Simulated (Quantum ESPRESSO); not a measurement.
# Bands by layer and vacuum level of monolayer MgCl2, strain +3 %

Wanted: the bands by layer, the work function or ionisation potential, and valence spectra of monolayer MgCl2, strain +3 %.

Calculated with Quantum ESPRESSO 7.5; DFT, PBEsol, plane waves, ultrasoft GBRV pseudopotentials, scalar-relativistic.

## 1. Starting point

The cell holds 3 atoms: 2 Cl and 1 Mg. Cell: a = 4.051 Å, b = 4.051 Å, c = 17.662 Å, α = 90.0°, β = 90.0°, γ = 90.0°. It derives from MgCl2. How the cell was made: sheets cut from a layered crystal; 1 sheet; biaxial strain (%): 3. Regions: L1, 1 atom (1 Cl); L2, 1 atom (1 Mg); L3, 1 atom (1 Cl). Vacuum lies along c.

## 2. Relaxation

The cut or typed positions aren't at rest, and spectra shift with geometry, so the relaxation comes first. A dispersion term is on.

relax.in

```
&control
  calculation = 'relax'
  prefix = 'pes'
  outdir = './tmp'
  pseudo_dir = './pp'
  tprnfor = .true.
  nstep = 45
  forc_conv_thr = 0.00117
/
&system
  ibrav = 0
  nat = 3
  ntyp = 2
  ecutwfc = 40.0
  ecutrho = 200.0
  occupations = 'smearing'
  nbnd = 20
  smearing = 'fd'
  degauss = 0.00147
  vdw_corr = 'dft-d3'
  dftd3_version = 4
/
&electrons
  conv_thr = 1.8e-08
  mixing_beta = 0.3
  electron_maxstep = 120
  mixing_mode = 'local-TF'
/
&ions
/
ATOMIC_SPECIES
Cl 35.4500 cl_pbesol_v1.4.uspp.F.UPF
Mg 24.3050 mg_pbesol_v1.4.uspp.F.UPF
CELL_PARAMETERS angstrom
 4.051487490 0.000000000 0.000000000
 0.000000000 4.051487490 0.000000000
 0.000000000 0.000000000 17.661942905
ATOMIC_POSITIONS crystal
Cl 0.000000000 0.500000000 0.575358156
Mg 0.500000000 0.500000000 0.500000000
Cl 0.500000000 0.000000000 0.424641844
K_POINTS automatic
6 6 1 0 0 0
```

On the command line:

```bash
OMP_NUM_THREADS=1 mpirun -n 4 pw.x -nk 4 -in relax.in > relax.out
```

The program printed:

```text
Program PWSCF v.7.5 starts

     This program is part of the open-source Quantum ESPRESSO suite
     for quantum simulation of materials; please cite
         "P. Giannozzi et al., J. Phys.:Condens. Matter 21 395502 (2009);
         "P. Giannozzi et al., J. Phys.:Condens. Matter 29 465901 (2017);
         "P. Giannozzi et al., J. Chem. Phys. 152 154105 (2020);
          URL
     in publications or presentations arising from this work. More details at

     Parallel version (MPI & OpenMP), running on       4 processor cores
     Number of MPI processes:                 4
     Threads/MPI process:                     1

     MPI processes distributed on     1 nodes
     88053 MiB available memory on the printing compute node when the environment starts

     Current dimensions of program PWSCF are:
     Max number of different atomic species (ntypx) = 10
     Max number of k-points (npk) =  40000
     Max angular momentum in pseudopotentials (lmaxx) =  4
     Message from routine setup:
     using ibrav=0 with symmetry is DISCOURAGED, use correct ibrav instead

     K-points division:     npool     =       4
     Subspace diagonalization in iterative solution of the eigenvalue problem:
     a serial algorithm will be used

     G-vector sticks info
     --------------------
     sticks:   dense  smooth     PW     G-vecs:    dense   smooth      PW
     Sum         941     749    221                93491    66939   10909

     Using Slab Decomposition

     bravais-lattice index     =            0
     lattice parameter (alat)  =       7.6562  a.u.
     unit-cell volume          =    1956.4290 (a.u.)^3
     number of atoms/cell      =            3
     number of atomic types    =            2
     number of electrons       =        24.00
     number of Kohn-Sham states=           20
     kinetic-energy cutoff     =      40.0000  Ry
     charge density cutoff     =     200.0000  Ry
     scf convergence threshold =      1.8E-08
     mixing beta               =       0.3000
     number of iterations used =            8  local-TF  mixing
     energy convergence thresh.=      1.0E-04
     force convergence thresh. =      1.2E-03
     Exchange-correlation= SLA  PW   PSX  PSC
                           (   1   4  10   8   0   0   0)
     nstep                     =           45

     celldm(1)=   7.656202  celldm(2)=   0.000000  celldm(3)=   0.000000
     celldm(4)=   0.000000  celldm(5)=   0.000000  celldm(6)=   0.000000

     crystal axes: (cart. coord. in units of alat)
               a(1) = (   1.000000   0.000000   0.000000 )
               a(2) = (   0.000000   1.000000   0.000000 )
               a(3) = (   0.000000   0.000000   4.359372 )

     reciprocal axes: (cart. coord. in units 2 pi/alat)
               b(1) = (  1.000000  0.000000  0.000000 )
               b(2) = (  0.000000  1.000000  0.000000 )
               b(3) = (  0.000000  0.000000  0.229391 )

     PseudoPot. # 1 for Cl read from file:
     ./pp/cl_pbesol_v1.4.uspp.F.UPF
     Pseudo is Ultrasoft + core correction, Zval =  7.0
     Generated by new atomic code, or converted to UPF format
     Using radial grid of  909 points,  6 beta functions with:
                l(1) =   0
                l(2) =   0
                l(3) =   1
                l(4) =   1
                l(5) =   2
                l(6) =   2
     Q(r) pseudized with  8 coefficients,  rinner =    1.300   1.300   1.300
                                                       1.300   1.300

     PseudoPot. # 2 for Mg read from file:
     ./pp/mg_pbesol_v1.4.uspp.F.UPF
     Pseudo is Ultrasoft, Zval = 10.0
     Generated by new atomic code, or converted to UPF format
     Using radial grid of  821 points,  7 beta functions with:
                l(1) =   0
                l(2) =   0
                l(3) =   0
                l(4) =   1
                l(5) =   1
                l(6) =   2
                l(7) =   2
     Q(r) pseudized with  8 coefficients,  rinner =    1.200   1.200   1.200
                                                       1.200   1.200

     atomic species   valence    mass     pseudopotential
     Cl                7.00    35.45000     Cl( 1.00)
     Mg               10.00    24.30500     Mg( 1.00)

      8 Sym. Ops. (no inversion) found

   Cartesian axes

     site n.     atom                  positions (alat units)
         1        Cl     tau(   1) = (   0.0000000   0.5000000   2.5082005  )
         2        Mg     tau(   2) = (   0.5000000   0.5000000   2.1796862  )
         3        Cl     tau(   3) = (   0.5000000   0.0000000   1.8511720  )

     --------------------------------------------
     DFT-D3 Dispersion Correction (3-body terms):
     --------------------------------------------
       Reference C6 values for interpolation:

         atom   Coordination number   C6
         Mg         0.000          1366.75
         Mg         0.963           902.54
         Mg         1.950           351.12
         Cl         0.000           184.69
         Cl         0.997           180.80

       Values used:

         atom   Coordination number  R0_AB[au]  C6      C8
         Cl         2.004            2.933    180.80   7543.50
         Mg         4.157            3.292    351.12  31436.69
         Cl         2.004            2.933    180.80   7543.50

         Molecular C6 ( Ry / a.u.^6 ) =      2019.56

     number of k points=    10  Fermi-Dirac smearing, width (Ry)=  0.0015
                       cart. coord. in units 2pi/alat
        k(    1) = (   0.0000000   0.0000000   0.0000000), wk =   0.0555556
        k(    2) = (   0.0000000   0.1666667   0.0000000), wk =   0.2222222
        k(    3) = (   0.0000000   0.3333333   0.0000000), wk =   0.2222222
        k(    4) = (   0.0000000  -0.5000000   0.0000000), wk =   0.1111111
        k(    5) = (   0.1666667   0.1666667   0.0000000), wk =   0.2222222
        k(    6) = (   0.1666667   0.3333333   0.0000000), wk =   0.4444444
        k(    7) = (   0.1666667  -0.5000000   0.0000000), wk =   0.2222222
        k(    8) = (   0.3333333   0.3333333   0.0000000), wk =   0.2222222
        k(    9) = (   0.3333333  -0.5000000   0.0000000), wk =   0.2222222
        k(   10) = (  -0.5000000  -0.5000000   0.0000000), wk =   0.0555556

     Dense  grid:    93491 G-vectors     FFT dimensions: (  36,  36, 160)

     Smooth grid:    66939 G-vectors     FFT dimensions: (  32,  32, 135)

     Estimated max dynamical RAM per process >     151.27 MB

     Estimated total dynamical RAM >     536.59 MB

     Initial potential from superposition of free atoms

[...]
atom    2 type  2   force =     0.00000000    0.00000000    0.00000000
     atom    3 type  1   force =     0.00000000    0.00000000    0.00193899

     Total force =     0.002742     Total SCF correction =     0.000018
     Energy error            =      5.4E-04 Ry
     Gradient error          =      1.9E-03 Ry/Bohr

     number of scf cycles    =   6
     number of bfgs steps    =   5

     energy             old  =    -191.9225981630 Ry
     energy             new  =    -191.9231348678 Ry

     CASE: energy            _new < energy            _old

     new trust radius        =       0.0216448189 bohr
     new conv_thr            =       0.0000000003 Ry

ATOMIC_POSITIONS (crystal)
Cl               0.0000000000        0.5000000000        0.5700014292
Mg               0.5000000000        0.5000000000        0.5000000000
Cl               0.5000000000        0.0000000000        0.4299985708

     XML data file
     NEW-OLD atomic charge density approx. for the potential

[...]
per-process dynamical memory:    77.6 Mb

     Self-consistent Calculation

[...]
total energy              =    -191.92317603 Ry
[...]
iteration #  4     ecut=    40.00 Ry     beta= 0.30
     Davidson diagonalization with overlap
     ethr =  6.71E-09,  avg # of iterations =  3.8

[...]
total cpu time spent up to now is      155.9 secs

     total energy              =    -191.92317601 Ry
     estimated scf accuracy    <       0.00000095 Ry

     iteration #  5     ecut=    40.00 Ry     beta= 0.30
     Davidson diagonalization with overlap
     ethr =  3.96E-09,  avg # of iterations =  2.0

     negative rho (up, down):  3.071E-02 0.000E+00

     total cpu time spent up to now is      157.9 secs

     total energy              =    -191.92317605 Ry
     estimated scf accuracy    <       0.00000050 Ry

     iteration #  6     ecut=    40.00 Ry     beta= 0.30
     Davidson diagonalization with overlap
     ethr =  2.07E-09,  avg # of iterations =  1.0

     negative rho (up, down):  3.073E-02 0.000E+00

     total cpu time spent up to now is      159.9 secs

     total energy              =    -191.92317611 Ry
     estimated scf accuracy    <       0.00000022 Ry

     iteration #  7     ecut=    40.00 Ry     beta= 0.30
     Davidson diagonalization with overlap
     ethr =  9.36E-10,  avg # of iterations =  2.0

     negative rho (up, down):  3.073E-02 0.000E+00

     total cpu time spent up to now is      161.8 secs

     total energy              =    -191.92317616 Ry
     estimated scf accuracy    <       0.00000002 Ry

     iteration #  8     ecut=    40.00 Ry     beta= 0.30
     Davidson diagonalization with overlap
     ethr =  6.51E-11,  avg # of iterations =  3.4

     negative rho (up, down):  3.075E-02 0.000E+00

     total cpu time spent up to now is      163.8 secs

     total energy              =    -191.92317615 Ry
     estimated scf accuracy    <          6.7E-09 Ry

     iteration #  9     ecut=    40.00 Ry     beta= 0.30
     Davidson diagonalization with overlap
     ethr =  2.80E-11,  avg # of iterations =  2.0

     negative rho (up, down):  3.075E-02 0.000E+00

     total cpu time spent up to now is      165.6 secs

     total energy              =    -191.92317615 Ry
     estimated scf accuracy    <          1.8E-09 Ry

     iteration # 10     ecut=    40.00 Ry     beta= 0.30
     Davidson diagonalization with overlap
     ethr =  7.63E-12,  avg # of iterations =  1.0

     negative rho (up, down):  3.075E-02 0.000E+00

     total cpu time spent up to now is      167.6 secs

     total energy              =    -191.92317616 Ry
     estimated scf accuracy    <          8.2E-10 Ry

     iteration # 11     ecut=    40.00 Ry     beta= 0.30
     Davidson diagonalization with overlap
     ethr =  3.42E-12,  avg # of iterations =  2.0

     negative rho (up, down):  3.075E-02 0.000E+00

     total cpu time spent up to now is      169.5 secs

     End of self-consistent calculation

          k = 0.0000 0.0000 0.0000 (  8395 PWs)   bands (ev):

[...]
k = 0.0000 0.1667 0.0000 (  8361 PWs)   bands (ev):

[...]
k = 0.0000 0.3333 0.0000 (  8362 PWs)   bands (ev):

[...]
3.4992   3.9509   4.2992   4.5784

          k = 0.0000-0.5000 0.0000 (  8340 PWs)   bands (ev):

[...]
3.8830   4.0231   4.3390   4.4020

          k = 0.1667 0.1667 0.0000 (  8371 PWs)   bands (ev):

[...]
3.2387   3.9544   4.1175   4.5974

          k = 0.1667 0.3333 0.0000 (  8375 PWs)   bands (ev):

[...]
3.5237   3.9334   4.2506   4.5621

          k = 0.1667-0.5000 0.0000 (  8372 PWs)   bands (ev):

   -78.8022 -45.7896 -45.7519 -45.7507 -18.2973 -18.2561  -8.3518  -7.1426
    -7.1238  -6.3761  -6.1462  -5.7708   1.6043   2.4949   2.5974   3.5560
     4.0116   4.1267   4.5284   4.5883

          k = 0.3333 0.3333 0.0000 (  8347 PWs)   bands (ev):

   -78.8021 -45.7895 -45.7515 -45.7515 -18.3063 -18.2013  -8.3042  -7.3881
    -6.9299  -6.4540  -6.3720  -5.8105   1.7399   2.2081   2.7981   3.3211
     4.0192   4.3873   4.4721   4.7431

          k = 0.3333-0.5000 0.0000 (  8344 PWs)   bands (ev):

   -78.8021 -45.7895 -45.7519 -45.7515 -18.2371 -18.2231  -8.4550  -7.3483
    -6.9607  -6.4531  -6.4414  -5.8750   1.7897   1.8546   2.7427   4.1453
     4.1492   4.7725   4.9677   5.3457

          k =-0.5000-0.5000 0.0000 (  8324 PWs)   bands (ev):

   -78.8021 -45.7894 -45.7518 -45.7518 -18.2063 -18.2063  -8.5632  -7.3466
    -6.9114  -6.5150  -6.5150  -5.9556   1.5437   1.5437   2.8554   4.2333
     4.8285   5.4261   5.8001   6.1515

     the Fermi energy is    -4.3177 ev

!    total energy              =    -191.92317616 Ry
     estimated scf accuracy    <          2.8E-11 Ry
     smearing contrib. (-TS)   =       0.00000000 Ry
     internal energy E=F+TS    =    -191.92317616 Ry

     The total energy is F=E-TS. E is the sum of the following terms:
     one-electron contribution =    -565.29697675 Ry
     hartree contribution      =     279.80528460 Ry
     xc contribution           =     -35.36329925 Ry
     ewald contribution        =     128.95057817 Ry
     DFT-D3 Dispersion         =      -0.01876295 Ry

     convergence has been achieved in  11 iterations

     negative rho (up, down):  3.075E-02 0.000E+00

     Forces acting on atoms (cartesian axes, Ry/au):

     atom    1 type  1   force =     0.00000000    0.00000000    0.00002571
     atom    2 type  2   force =     0.00000000    0.00000000    0.00000000
     atom    3 type  1   force =     0.00000000    0.00000000   -0.00002571

     Total force =     0.000036     Total SCF correction =     0.000013
     SCF correction compared to forces is large: reduce conv_thr to get better values
     Energy error            =      4.1E-05 Ry
     Gradient error          =      2.6E-05 Ry/Bohr

     bfgs converged in   7 scf cycles and   6 bfgs steps
     (criteria: energy <  1.0E-04 Ry, force <  1.2E-03 Ry/Bohr)

     End of BFGS Geometry Optimization

     Final energy             =    -191.9231761637 Ry

     File ./tmp/pes.bfgs deleted, as requested
Begin final coordinates

ATOMIC_POSITIONS (crystal)
Cl               0.0000000000        0.5000000000        0.5700014292
Mg               0.5000000000        0.5000000000        0.5000000000
Cl               0.5000000000        0.0000000000        0.4299985708
End final coordinates

     XML data file, charge density, pseudopotentials, collected wavefunctions

     Called by init_run:

     Called by electrons:

     Called by c_bands:

     Called by *egterg:

     Called by h_psi:
                                        0.00s GPU  (     810 calls)

     General routines

     Parallel routines

=------------------------------------------------------------------------------=
   JOB DONE.
=------------------------------------------------------------------------------=
```

Elapsed: 2.9 min, on 4 MPI ranks of Intel Xeon at 2.70GHz, shared host.

The steps of the relaxation:

```tsv
step	energy less that of the first step (eV)	largest force (eV/Å)
1	0.0000	0.4066
2	-0.0065	0.3717
3	-0.0130	0.3331
4	-0.0214	0.2747
5	-0.0309	0.1851
6	-0.0382	0.0499
7	-0.0388	0.0007
```

The atoms that moved most (Å):

```tsv
atom	dx	dy	dz	length
Cl3	0.000	0.000	0.095	0.095
Cl1	0.000	0.000	-0.095	0.095
```

Final coordinates:

```
CELL_PARAMETERS angstrom
4.05149 0.00000 0.00000
0.00000 4.05149 0.00000
0.00000 0.00000 17.66194
ATOMIC_POSITIONS crystal
Cl 0.00000 0.50000 0.57000
Mg 0.50000 0.50000 0.50000
Cl 0.50000 0.00000 0.43000
```

Numbers from this step:

- free energy: -2611.2478 eV
- Fermi energy: -4.318 eV
- gap on the k-mesh: 5.226 eV

The relaxation ends 13 meV an atom lower, with a largest force of 6.6e-4 eV/Å.

(Continued in part 2 of 4.)

[Logs are printed without paths, hosts, clocks, repeated set-up lines and the standing remarks that a program may print on its own settings, such as how far it seeks lower states.]

[Hosts, paths, dates, database ids (printed as entryN), source tags and the programs' standing remarks are cut or masked in the printed files.]

[Maps of the electrostatic potential energy from the unnamed code leave out the sawtooth potential of an applied field or a dipole correction, so their vacuum need not be flat; work functions include it.]
